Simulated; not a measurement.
# C (Fd-3m, 2 atoms in the cell): ε∞ along the axis against strain, fitted and tested on a withheld row

System: C (Fd-3m, 2 atoms in the cell), 2 C in the cell. From the study “C (Fd-3m, 2 atoms in the cell) under uniaxial strain along [001]”.

Method: DFT PBE, scalar-relativistic, plane waves, PAW; PAW set soft_1. Settings shared by all rows: cutoff 420 eV, 12×12×12 k-mesh. Only the zone centre was solved, so an instability at another wavevector cannot show here.

Stress is positive in compression; energies are extrapolated to zero smearing, and E0 is that at rest; the edges not held and the atoms are relaxed in each cell.

The table, with one value held back:

| strain (%) | ε∞ along the axis |
| --- | --- |
| -4 | 5.4968 |
| -3 | 5.5800 |
| -2 | 5.6666 |
| -1 | 5.7568 |
| 0 | ? |
| 1 | 5.9479 |
| 2 | 6.0489 |
| 3 | 6.1534 |
| 4 | 6.2617 |

**Question.** Choose a law, fit it, and give the withheld ε∞ along the axis (strain = 0 %).

**Law.** No simple law fixes how ε∞ follows the strain; it is smooth while the state stays the same, so a cubic is fitted. In symbols, ε∞ = c0 + c1 x + c2 x² + c3 x³, x in %.

**Fit.** Least squares on 8 rows gives c0 = 5.85057, c1 = 0.095542, c2 = 0.0017928 and c3 = 4.2088e-6.

| strain (%) | computed | fit | computed − fit |
| --- | --- | --- | --- |
| -4 | 5.4968 | 5.49682 | -0.00002 |
| -3 | 5.5800 | 5.57997 | 0.00003 |
| -2 | 5.6666 | 5.66662 | -0.00002 |
| -1 | 5.7568 | 5.75682 | -0.00002 |
| 1 | 5.9479 | 5.94791 | -0.00001 |
| 2 | 6.0489 | 6.04886 | 0.00004 |
| 3 | 6.1534 | 6.15344 | -0.00004 |
| 4 | 6.2617 | 6.26169 | 0.00001 |

At zero strain ε∞ changes by 1.63 % for each percent of strain.

**Prediction.** At strain = 0 % the law predicts 5.85057. The computed value is 5.8506, within one unit of its last digit of the prediction. The row lies between fitted rows, so this is an interpolation. The miss is of the size of the rounding of the printed values.

Wall times in the study that this comes from, which may hold more runs than are used here (PBE, C, 2 atoms, k-mesh 12×12×12, cutoff 420 eV), all on 4 threads of Intel Xeon at 2.50GHz (Skylake/Cascade Lake), shared host:

| run | runs | wall time |
| --- | --- | --- |
| cell relaxation | 10 | 2.1 to 7.4 s each |
| DFPT phonons | 9 | 14 to 43 s each |

[Hosts, paths, dates, database ids (printed as entryN), source tags and the programs' standing remarks are cut or masked in the printed files.]
